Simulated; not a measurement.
**Ga2O3 (R-3c): O_i (4-fold void), q = +1**

Aim: the structure, spin and electronic states of O_i (4-fold void) in Ga2O3 (R-3c) with charge +1. The model is a cell of 80 host atoms with 1 O put in.

Main program and level: unnamed code; plane-wave PAW DFT, PBEsol; relaxation and single points of a defect supercell at fixed charge in a uniform background.

**1. The structure**

The cell holds 81 atoms: 32 Ga and 49 O. Cell: a = 10.665 Å, b = 10.665 Å, c = 10.665 Å, α = 55.9°, β = 55.9°, γ = 55.9°. It derives from Ga2O3 (space group R-3c). Nearest the centre at fractional (0.043, 0.489, 0.447): O81 at 0.00 Å, Ga41 at 1.82 Å, O26 at 1.82 Å, O69 at 1.82 Å, O8 at 1.82 Å, Ga33 at 2.18 Å, O75 at 2.42 Å, O17 at 2.42 Å. The cell carries charge +1.

Known beforehand: the electronic dielectric constant, (4.48, 4.48, 4.34), and the static one, (13.08, 13.08, 18.82), from a response run on this crystal (DFPT, PBEsol) at that run's own cell.

The cell's shortest repeat is 10.0 Å.

Spin is on, and the cell's moment is fixed at 1 μB.

**2. Relaxing the atoms, PBEsol**

Each atom starts 0.05 Å or so off its site in a random direction. Forces are taken at one point at (¼, ¼, ¼). The cell holds 1 electron fewer than the neutral one, with a uniform background that keeps it neutral on the whole. The electron count is odd, so at least one spin is unpaired; this run locks the moment at 1 μB.

Input file qp1_M1.relax/input.yaml:

```yaml
crystal:
  lattice:
    - [5.00103267, 2.88734759, 8.96582704]
    - [-5.00103267, 2.88734759, 8.96582704]
    - [0.0, -5.77469509, 8.96582708]
  atoms:
    - { symbol: Ga, position: [0.42786234, 0.42786234, 0.42786234] }
    - { symbol: Ga, position: [0.32213766, 0.32213766, 0.32213766] }
    - { symbol: Ga, position: [0.07213766, 0.07213766, 0.07213766] }
    - { symbol: Ga, position: [0.17786234, 0.17786234, 0.17786234] }
    - { symbol: O, position: [0.375, 0.2236078, 0.0263922] }
    - { symbol: O, position: [0.2236078, 0.0263922, 0.375] }
    - { symbol: O, position: [0.0263922, 0.375, 0.2236078] }
    - { symbol: O, position: [0.125, 0.2763922, 0.4736078] }
    - { symbol: O, position: [0.4736078, 0.125, 0.2763922] }
    - { symbol: O, position: [0.2763922, 0.4736078, 0.125] }
    - { symbol: Ga, position: [0.42786234, 0.42786234, 0.92786234] }
    - { symbol: Ga, position: [0.32213766, 0.32213766, 0.82213766] }
    - { symbol: Ga, position: [0.07213766, 0.07213766, 0.57213766] }
    - { symbol: Ga, position: [0.17786234, 0.17786234, 0.67786234] }
    - { symbol: O, position: [0.375, 0.2236078, 0.5263922] }
    - { symbol: O, position: [0.2236078, 0.0263922, 0.875] }
    - { symbol: O, position: [0.0263922, 0.375, 0.7236078] }
    - { symbol: O, position: [0.125, 0.2763922, 0.9736078] }
    - { symbol: O, position: [0.4736078, 0.125, 0.7763922] }
    - { symbol: O, position: [0.2763922, 0.4736078, 0.625] }
    - { symbol: Ga, position: [0.42786234, 0.92786234, 0.42786234] }
    - { symbol: Ga, position: [0.32213766, 0.82213766, 0.32213766] }
    - { symbol: Ga, position: [0.07213766, 0.57213766, 0.07213766] }
    - { symbol: Ga, position: [0.17786234, 0.67786234, 0.17786234] }
    - { symbol: O, position: [0.375, 0.7236078, 0.0263922] }
    - { symbol: O, position: [0.2236078, 0.5263922, 0.375] }
    - { symbol: O, position: [0.0263922, 0.875, 0.2236078] }
    - { symbol: O, position: [0.125, 0.7763922, 0.4736078] }
    - { symbol: O, position: [0.4736078, 0.625, 0.2763922] }
    - { symbol: O, position: [0.2763922, 0.9736078, 0.125] }
    - { symbol: Ga, position: [0.42786234, 0.92786234, 0.92786234] }
    - { symbol: Ga, position: [0.32213766, 0.82213766, 0.82213766] }
    - { symbol: Ga, position: [0.07213766, 0.57213766, 0.57213766] }
    - { symbol: Ga, position: [0.17786234, 0.67786234, 0.67786234] }
    - { symbol: O, position: [0.375, 0.7236078, 0.5263922] }
    - { symbol: O, position: [0.2236078, 0.5263922, 0.875] }
    - { symbol: O, position: [0.0263922, 0.875, 0.7236078] }
    - { symbol: O, position: [0.125, 0.7763922, 0.9736078] }
    - { symbol: O, position: [0.4736078, 0.625, 0.7763922] }
    - { symbol: O, position: [0.2763922, 0.9736078, 0.625] }
    - { symbol: Ga, position: [0.92786234, 0.42786234, 0.42786234] }
    - { symbol: Ga, position: [0.82213766, 0.32213766, 0.32213766] }
    - { symbol: Ga, position: [0.57213766, 0.07213766, 0.07213766] }
    - { symbol: Ga, position: [0.67786234, 0.17786234, 0.17786234] }
    - { symbol: O, position: [0.875, 0.2236078, 0.0263922] }
    - { symbol: O, position: [0.7236078, 0.0263922, 0.375] }
    - { symbol: O, position: [0.5263922, 0.375, 0.2236078] }
    - { symbol: O, position: [0.625, 0.2763922, 0.4736078] }
    - { symbol: O, position: [0.9736078, 0.125, 0.2763922] }
    - { symbol: O, position: [0.7763922, 0.4736078, 0.125] }
    - { symbol: Ga, position: [0.92786234, 0.42786234, 0.92786234] }
    - { symbol: Ga, position: [0.82213766, 0.32213766, 0.82213766] }
    - { symbol: Ga, position: [0.57213766, 0.07213766, 0.57213766] }
    - { symbol: Ga, position: [0.67786234, 0.17786234, 0.67786234] }
    - { symbol: O, position: [0.875, 0.2236078, 0.5263922] }
    - { symbol: O, position: [0.7236078, 0.0263922, 0.875] }
    - { symbol: O, position: [0.5263922, 0.375, 0.7236078] }
    - { symbol: O, position: [0.625, 0.2763922, 0.9736078] }
    - { symbol: O, position: [0.9736078, 0.125, 0.7763922] }
    - { symbol: O, position: [0.7763922, 0.4736078, 0.625] }
    - { symbol: Ga, position: [0.92786234, 0.92786234, 0.42786234] }
    - { symbol: Ga, position: [0.82213766, 0.82213766, 0.32213766] }
    - { symbol: Ga, position: [0.57213766, 0.57213766, 0.07213766] }
    - { symbol: Ga, position: [0.67786234, 0.67786234, 0.17786234] }
    - { symbol: O, position: [0.875, 0.7236078, 0.0263922] }
    - { symbol: O, position: [0.7236078, 0.5263922, 0.375] }
    - { symbol: O, position: [0.5263922, 0.875, 0.2236078] }
    - { symbol: O, position: [0.625, 0.7763922, 0.4736078] }
    - { symbol: O, position: [0.9736078, 0.625, 0.2763922] }
    - { symbol: O, position: [0.7763922, 0.9736078, 0.125] }
    - { symbol: Ga, position: [0.92786234, 0.92786234, 0.92786234] }
    - { symbol: Ga, position: [0.82213766, 0.82213766, 0.82213766] }
    - { symbol: Ga, position: [0.57213766, 0.57213766, 0.57213766] }
    - { symbol: Ga, position: [0.67786234, 0.67786234, 0.67786234] }
    - { symbol: O, position: [0.875, 0.7236078, 0.5263922] }
    - { symbol: O, position: [0.7236078, 0.5263922, 0.875] }
    - { symbol: O, position: [0.5263922, 0.875, 0.7236078] }
    - { symbol: O, position: [0.625, 0.7763922, 0.9736078] }
    - { symbol: O, position: [0.9736078, 0.625, 0.7763922] }
    - { symbol: O, position: [0.7763922, 0.9736078, 0.625] }
    - { symbol: O, position: [0.043095, 0.488884, 0.447135] }
  host:
    repeats: [2, 2, 2]
    atoms:
      - { symbol: Ga, position: [0.85572467, 0.85572467, 0.85572467] }
      - { symbol: Ga, position: [0.64427533, 0.64427533, 0.64427533] }
      # ... 8 more atoms of the perfect host
total_charge: 1
basis:
  ecutwfc: 420
  xc_grid: 2
hamiltonian:
  xc: pbesol
  pseudopotentials: { kind: paw, paw: { folder: soft_1 }, xc_functional: pbe }
kpoints:
  mp_grid: { grid: [1, 1, 1], shift: [0.25, 0.25, 0.25] }
magnetization:
  spin_polarized: true
  initial_magnetization: 1
  spin_locking: { lock_magnetization: hard }
scf:
  occupations: { method: fixed }
  max_iter: 60
output:
  forces: true
  charged_corrections:
    epsilon: [4.48, 4.48, 4.34]
    static_epsilon: [13.08, 13.08, 18.82]
    defect_position: [0.043095, 0.488884, 0.447135]
relax:
  f_tol: 0.02
  max_steps: 80
  random_displacement: { amplitude: 0.05, seed: 3185 }
checkpoint:
  write: "../qp1_M1.relax.run"
  compress: false
  write_wavefunctions: true
  write_every: 100000
```

On the command line:

```bash
$ dft run input.yaml --threads 4 --pin off --max-ram 15073MiB --backend cpu --events-out ev --progress --plain --runs-dir out
```

Numbers of over 12 decimals in the logs are rounded to 6 here.

What it wrote:

```text
[... repeated set-up lines and file paths are left out, and long positions are rounded to six places ...]
Engine: dft, aarch64-unknown-linux-gnu
Pseudopotentials: kind: paw
Pseudopotential: Ga, paw, valence charge 13, recommended cutoff 420 eV (normal), soft_1/Ga.paw
Pseudopotential: O, paw, valence charge 6, recommended cutoff 420 eV (normal), soft_1/O.paw
Functional definition: PBEsol
  exchange = pbesol_x
  correlation = pbesol_c
Crystal: 81 atoms, lattice volume = 776.784 Å³
Basis set: ecut = 420 eV, 15215 PW (Γ), exchange–correlation on 144×144×144 points (8 copies of the dense FFT grid, shifted against one another)
Bands: 436, of which v1, the nominal top of the filled ones, is band 355 counted from 1 (354 counted from 0)
Symmetry: 1 space group operations
k-points: 1
Non-local potential: Ga, projectors of the file, l = 0: 2, l = 1: 2, l = 2: 3, l = 3: 1
Non-local potential: O, projectors of the file, l = 0: 2, l = 1: 2, l = 2: 1
PAW form: soft (Blöchl's): semilocal exchange-correlation on the pseudo side does not see the compensation charge
PAW frozen core: Ga, regenerated for the run's functional, and the local potential with it (the file was generated under x = pbe(κ = 0.804, μ = 0.219515), c = pbe(β = 0.066725))
PAW frozen core: O, regenerated for the run's functional, and the local potential with it (the file was generated under x = pbe(κ = 0.804, μ = 0.219515), c = pbe(β = 0.066725))
PAW one-centre angular grid: Ga, 590 points (default); XC on 64 Gauss nodes
PAW one-centre angular grid: O, 110 points (default); XC on 64 Gauss nodes
Initial density: superposition of atomic densities (chi_scale 0.1, normalization cell, long waves kept (reshape's long-wave potential 0.26 eV rms))
Starting moments: Σ|m| = 1 μB on 81 of 81 sites
Initial wavefunctions: pseudopotential atomic-orbital guess
Functional: x = pbesol(κ = 0.804, μ = 0.123457), c = pbesol(β = 0.046)
SCF iter   1: F=—  HF=-147317.088999 eV  |F-HF|=—  |Δ(HF+E_count)|=         —  Δρ=6.83e-2 (↑6.48e-2 ↓6.83e-2)  dr2=8.76e1  dr2_m=5.09e-2  M=1.000 μB ∫|m|=1.075 μB  β_m=0.30  ethr=3.10e-3  ⟨swp⟩=4.0  Hψ=2345  notcnv=0  defer=150
preconditioner: auto → Resta (q_TF=auto, 2.687 Å⁻¹)  ε∞=4.5  [insulator: Δε(μ)=0.274 eV  Ē_g=19.016 eV  n_scr=276 (ndim 8)  ℏωp=35.5 eV  f_vac=0.000  ε∞_Penn≈4.5]
spin=Collinear: Resta preconditioning applied to the charge; magnetization (m = ρ↑ − ρ↓) channel mixes plain (no charge-response kernel on spin).
SCF iter   2: F=—  HF=-147303.646896 eV  |F-HF|=—  |Δ(HF+E_count)|=    1.34e1  Δρ=4.41e-2 (↑4.41e-2 ↓4.40e-2)  dr2=2.63e1  dr2_m=4.43e-1  M=1.000 μB ∫|m|=1.040 μB  β_m=0.46  ethr=3.10e-3  ⟨swp⟩=3.0  Hψ=1664  notcnv=0  defer=159
SCF iter   3: F=—  HF=-147296.312656 eV  |F-HF|=—  |Δ(HF+E_count)|=    7.33e0  Δρ=2.27e-2 (↑1.91e-2 ↓2.27e-2)  dr2=8.82e0  dr2_m=1.51e-1  M=1.000 μB ∫|m|=1.070 μB  β_m=0.52  ethr=3.10e-3  ⟨swp⟩=3.0  Hψ=1665  notcnv=0  defer=158
SCF iter   4: F=—  HF=-147293.548392 eV  |F-HF|=—  |Δ(HF+E_count)|=    2.76e0  Δρ=5.28e-3 (↑5.28e-3 ↓5.23e-3)  dr2=8.50e-1  dr2_m=8.09e-3  M=1.000 μB ∫|m|=1.119 μB  β_m=0.51  ethr=1.24e-3  ⟨swp⟩=3.0  Hψ=1664  notcnv=0  defer=159
SCF iter   5: F=—  HF=-147293.474476 eV  |F-HF|=—  |Δ(HF+E_count)|=   7.39e-2  Δρ=2.96e-3 (↑2.87e-3 ↓2.96e-3)  dr2=2.15e-1  dr2_m=5.60e-3  M=1.000 μB ∫|m|=1.128 μB  β_m=0.73  ethr=1.20e-4  ⟨swp⟩=3.0  Hψ=1547  notcnv=0  defer=159
SCF iter   6: F=—  HF=-147293.573215 eV  |F-HF|=—  |Δ(HF+E_count)|=   9.87e-2  Δρ=3.22e-3 (↑3.22e-3 ↓3.11e-3)  dr2=2.72e-1  dr2_m=7.16e-4  M=1.000 μB ∫|m|=1.127 μB  β_m=0.65  ethr=3.03e-5  ⟨swp⟩=3.0  Hψ=1551  notcnv=0  defer=159
SCF iter   7: F=—  HF=-147293.568846 eV  |F-HF|=—  |Δ(HF+E_count)|=   4.37e-3  Δρ=2.58e-3 (↑2.58e-3 ↓2.18e-3)  dr2=1.61e-1  dr2_m=6.04e-4  M=1.000 μB ∫|m|=1.136 μB  β_m=0.52  ethr=3.03e-5  ⟨swp⟩=3.0  Hψ=1547  notcnv=0  defer=159
SCF iter   8: F=—  HF=-147293.556710 eV  |F-HF|=—  |Δ(HF+E_count)|=   1.21e-2  Δρ=8.30e-4 (↑8.30e-4 ↓6.08e-4)  dr2=1.40e-2  dr2_m=2.42e-4  M=1.000 μB ∫|m|=1.135 μB  β_m=0.58  ethr=2.28e-5  ⟨swp⟩=2.0  Hψ=1141  notcnv=0  defer=159
SCF iter   9: F=—  HF=-147293.556135 eV  |F-HF|=—  |Δ(HF+E_count)|=   5.75e-4  Δρ=2.95e-4 (↑2.95e-4 ↓1.81e-4)  dr2=1.27e-3  dr2_m=1.16e-4  M=1.000 μB ∫|m|=1.138 μB  β_m=0.74  ethr=1.97e-6  ⟨swp⟩=2.0  Hψ=1429  notcnv=0  defer=159
SCF iter  10: F=—  HF=-147293.555666 eV  |F-HF|=—  |Δ(HF+E_count)|=   4.69e-4  Δρ=1.62e-4 (↑1.62e-4 ↓1.06e-4)  dr2=2.17e-4  dr2_m=8.35e-5  M=1.000 μB ∫|m|=1.144 μB  β_m=0.74  ethr=1.79e-7  ⟨swp⟩=2.0  Hψ=1584  notcnv=0  defer=156
SCF iter  11: F=—  HF=-147293.555727 eV  |F-HF|=—  |Δ(HF+E_count)|=   6.06e-5  Δρ=1.35e-4 (↑1.35e-4 ↓1.04e-4)  dr2=4.24e-5  dr2_m=9.08e-5  M=1.000 μB ∫|m|=1.149 μB  β_m=0.87  ethr=3.06e-8  ⟨swp⟩=2.0  Hψ=1428  notcnv=0  defer=156
SCF iter  12: F=—  HF=-147293.555813 eV  |F-HF|=—  |Δ(HF+E_count)|=   8.59e-5  Δρ=1.35e-4 (↑1.35e-4 ↓1.14e-4)  dr2=2.10e-5  dr2_m=1.05e-4  M=1.000 μB ∫|m|=1.155 μB  β_m=0.93  ethr=1.41e-9  ⟨swp⟩=4.0  Hψ=2599  notcnv=0
SCF iter  13: F=—  HF=-147293.555955 eV  |F-HF|=—  |Δ(HF+E_count)|=   1.42e-4  Δρ=1.50e-4 (↑1.50e-4 ↓1.25e-4)  dr2=1.42e-5  dr2_m=1.32e-4  M=1.000 μB ∫|m|=1.167 μB  β_m=0.34  ethr=2.97e-9  ⟨swp⟩=3.0  Hψ=1565  notcnv=0  defer=156
[...]
relax step   9: F+E_penalty+E_count = -147298.91428980 eV  Δ(F+E_penalty+E_count) = +4.776e-2 eV  max|allowed force component| = 3.964e-1 eV/Å  Δτ_max = 0.2000 Å  (8 SCF iters, dr2 threshold 6.22e-6 eV, rejected (line search))
relax step  10: F+E_penalty+E_count = -147298.98741839 eV  Δ(F+E_penalty+E_count) = -2.537e-2 eV  max|allowed force component| = 1.118e-1 eV/Å  Δτ_max = 0.0487 Å  (11 SCF iters, accepted)
relax step  11: F+E_penalty+E_count = -147298.99306323 eV  Δ(F+E_penalty+E_count) = -5.645e-3 eV  max|allowed force component| = 6.886e-2 eV/Å  Δτ_max = 0.1000 Å  (9 SCF iters, dr2 threshold 1.57e-6 eV, accepted)
relax step  12: F+E_penalty+E_count = -147298.99500641 eV  Δ(F+E_penalty+E_count) = -1.943e-3 eV  max|allowed force component| = 2.042e-2 eV/Å  Δτ_max = 0.0265 Å  (8 SCF iters, dr2 threshold 5.96e-7 eV, accepted)
relax step  13: F+E_penalty+E_count = -147298.99517520 eV  Δ(F+E_penalty+E_count) = -1.688e-4 eV  max|allowed force component| = 4.225e-2 eV/Å  Δτ_max = 0.0049 Å  (6 SCF iters, accepted)
[...]
relax step  14: F+E_penalty+E_count = -147298.99521538 eV  Δ(F+E_penalty+E_count) = -4.018e-5 eV  max|allowed force component| = 1.217e-2 eV/Å  Δτ_max = 0.0033 Å  (6 SCF iters, accepted)
NSCF: frozen V_eff on 1 k-points
the band table was solved once a step of the walk had ended and its energy, with any forces and stress, was formed, with the checks that follow a solve (3246 applications of the Hamiltonian). They found nothing against the state; [...]
SCF converged after 6 iterations
Stability checked in part: among states of this total moment the steps that led to this state did not find it unstable. No probe was made; neither looks for a lower state of another moment (fixed_total_moment; see scf.lower_state_search)
Magnetization: 1.0000 μB (355.0000 up, 354.0000 down)
Absolute magnetization: 1.0902 μB (∫|ρ↑−ρ↓|, with the PAW one-centre terms)
Spin contamination: 0.0021 ħ² per cell (⟨S²⟩ above its minimum at these occupations)
Per-site moments (μB) at R_I (Å): [(0.00103063, 0.792894), (-4.92805584531512e-5, 0.796224), (1.1831886797439318e-5, 0.794486), [... 78 left out ...]
Free energy (F): -147298.995215 eV
Harris-Foulkes:  -147298.995215 eV  (|F-HF|=1.24e-8)
Internal energy: -147298.995215 eV  (E = F + TS)
E sigma→0 (E₀):  -147298.995215 eV
Fermi energy:    9.392003 (↑ 9.235922, ↓ 9.392003) eV
--- Per-component energies (eV) ---
  E_band       = -4.362452
  E_kinetic    = 11867.158369
  E_local      = -51289.900895  (includes V_loc(G=0)·N_el)
  E_nonlocal   = -156.883837
  E_hartree    = 30744.743469
  E_xc         = -5430.432492
  E_vxc        = -6195.197853  (∫ρ·V_xc dr)
  E_paw        = -70487.996819  (= ΣΔE_a)
  E_vpaw       = -15719.052844  (= ΣTr[D̂ρ^β])
  E_aug_tail   = 0.031960  (compensation charges beyond the density's cutoff)
  E_ewald      = -62575.059409
  E_core_change = 29.344439  (= ΣΔE_core)
  E_smearing   = -0.000000  (= −TS)
  E_closure    = -0.000000  (closes the sum)
  E_deformation_potential = 18.664027  (in the stress; not in F)
  Σ components = -147298.995215   (vs F -147298.995215, Δ=0.00e0)
--- Forces (eV/Å), atoms counted from 1 ---
  atom   1  Ga     0.00447212    -0.00002468     0.00341720
  atom   2  Ga     0.00419513     0.00293969    -0.00102388
  [... 5 atoms left out ...]
  atom   8  O      0.00642754    -0.00302470     0.00060883
  [... 8 atoms left out ...]
  atom  17  O     -0.00078201     0.00281878    -0.00153856
  [... 8 atoms left out ...]
  atom  26  O     -0.00539213     0.00482158    -0.00313326
  [... 6 atoms left out ...]
  atom  33  Ga     0.00224619     0.00137892     0.01017022
  [... 7 atoms left out ...]
  atom  41  Ga     0.01044338    -0.00697252    -0.01043846
  [... 18 atoms left out ...]
  atom  60  O     -0.00170097    -0.00210897     0.00051433
  [... 8 atoms left out ...]
  atom  69  O     -0.00409833    -0.00259749     0.01216617
  [... 5 atoms left out ...]
  atom  75  O      0.00004763     0.00125160    -0.00165682
  [... 5 atoms left out ...]
  atom  81  O     -0.00520425     0.01207743    -0.00879810
  max |Σ_I F_I| component: 5.70e-5 eV/Å
--- Charged-cell corrections in eV (Makov–Payne, q = +1.000 e, ε = [13.080, 13.080, 18.820]) ---
  F (periodic)     = -147298.995215  (uncorrected; the corrections below are reported, never added to it)
  E_corr1          = +0.153049  (monopole, q²α_M/2ε̄L, of the cell on which ε is isotropic)
  F Makov-Payne    = -147298.842166  (F + E_corr1; no measured alignment; for a localised charge, not one spread in a band: unchecked)
  no potential alignment in this run, which stands beside a crystal: run the host's input off dft write-host-input, and read the two finished runs by dft place-levels (neither reads a slab, a wire or a sheet, whose cell leaves a vacuum)
--- Band table (eV) ---
  k-point 0 ↑: bands = ["-14.7260", "-9.7853", "-9.3380", "-9.0776", [... 428 left out ...] "20.7849", "20.8248", "20.9181", "20.9577"]
  k-point 0 ↓: bands = ["-14.2746", "-9.7783", "-9.3296", "-9.0676", [... 428 left out ...] "20.7913", "20.8324", "20.9263", "20.9658"]
--- Relaxed structure (14 steps of the walk, 13 accepted, 0 SCFs on fresh bases) ---
  F+E_penalty+E_count = -147298.99521538 eV   max|allowed force component| = 1.217e-2 eV/Å
  atoms:
    - { symbol: Ga, position: [0.427836, 0.428564, 0.427378] }
    - { symbol: Ga, position: [0.318146, 0.321335, 0.324637] }
    [... 5 atoms left out ...]
    - { symbol: O, position: [0.131824, 0.257222, 0.480126] }
    [... 8 atoms left out ...]
    - { symbol: O, position: [0.026570, 0.376631, 0.719218] }
    [... 8 atoms left out ...]
    - { symbol: O, position: [0.223461, 0.531940, 0.370086] }
    [... 6 atoms left out ...]
    - { symbol: Ga, position: [0.069901, 0.575296, 0.569797] }
    [... 7 atoms left out ...]
    - { symbol: Ga, position: [0.922782, 0.383916, 0.450186] }
    [... 18 atoms left out ...]
    - { symbol: O, position: [0.771030, 0.462393, 0.633235] }
    [... 8 atoms left out ...]
    - { symbol: O, position: [0.952607, 0.663950, 0.252747] }
    [... 5 atoms left out ...]
    - { symbol: O, position: [0.869712, 0.735278, 0.529068] }
    [... 5 atoms left out ...]
    - { symbol: O, position: [-0.021917, 0.551306, 0.392275] }
```

Elapsed: 12 min, on 4 threads of Arm Neoverse V2, shared host; peak memory 4 GiB.

The steps of the relaxation:

```csv
step,energy less that of the first step (eV),largest force component (eV/Å)
1,0.0000,6.3663
2,-2.4892,3.6588
3,-3.7806,1.8037
4,-4.3429,1.9806
5,-4.8480,1.0845
6,-4.9569,2.7840
7,-5.3991,0.3138
8,-5.4009,0.3154
9,-5.3531,0.3964
10,-5.4262,0.1118
11,-5.4319,0.0689
12,-5.4338,0.0204
13,-5.4340,0.0422
14,-5.4340,0.0122
```

Relaxation step 9 was tried and not accepted.

The atoms that moved most (Å, from the sites as typed, ahead of the random displacement, the mean shift of all atoms taken out):

```csv
atom,dx,dy,dz,length
O81,-0.638,0.309,-0.513,0.875
Ga41,0.194,-0.271,-0.237,0.409
O69,-0.301,0.188,-0.049,0.358
Ga62,-0.210,0.019,0.174,0.273
O55,0.147,-0.090,-0.108,0.203
Ga24,0.009,0.126,0.112,0.169
O8,0.129,-0.074,-0.050,0.157
Ga13,0.142,-0.056,-0.003,0.153
```

The largest force component ends at 0.0122 eV/Å, within the tolerance of 0.02 eV/Å. The energy fell by 5.43 eV, counted from the randomly displaced start.

Neighbours of O81 at the end:

```csv
atom,distance (Å)
O69,1.347
Ga41,1.858
O60,2.374
O26,2.388
O8,2.464
O75,2.468
Ga62,2.528
Ga24,2.589
```

Among the atoms that came to bonding distance: O69–O81 1.35 Å (from 1.82).

(Continued in part 2 of 2.)

[Logs are printed without paths, hosts, clocks, repeated set-up lines and the standing remarks that a program may print on its own settings, such as how far it seeks lower states.]

[Hosts, paths, dates, database ids (printed as entryN), source tags and the programs' standing remarks are cut or masked in the printed files.]

[A defect's name tells the site on which it was built; relaxed atoms can leave that site.]

[For some hosts the program warned that the k-mesh of the response run may be too coarse for force constants and the static dielectric constant; such warnings are not shown here.]
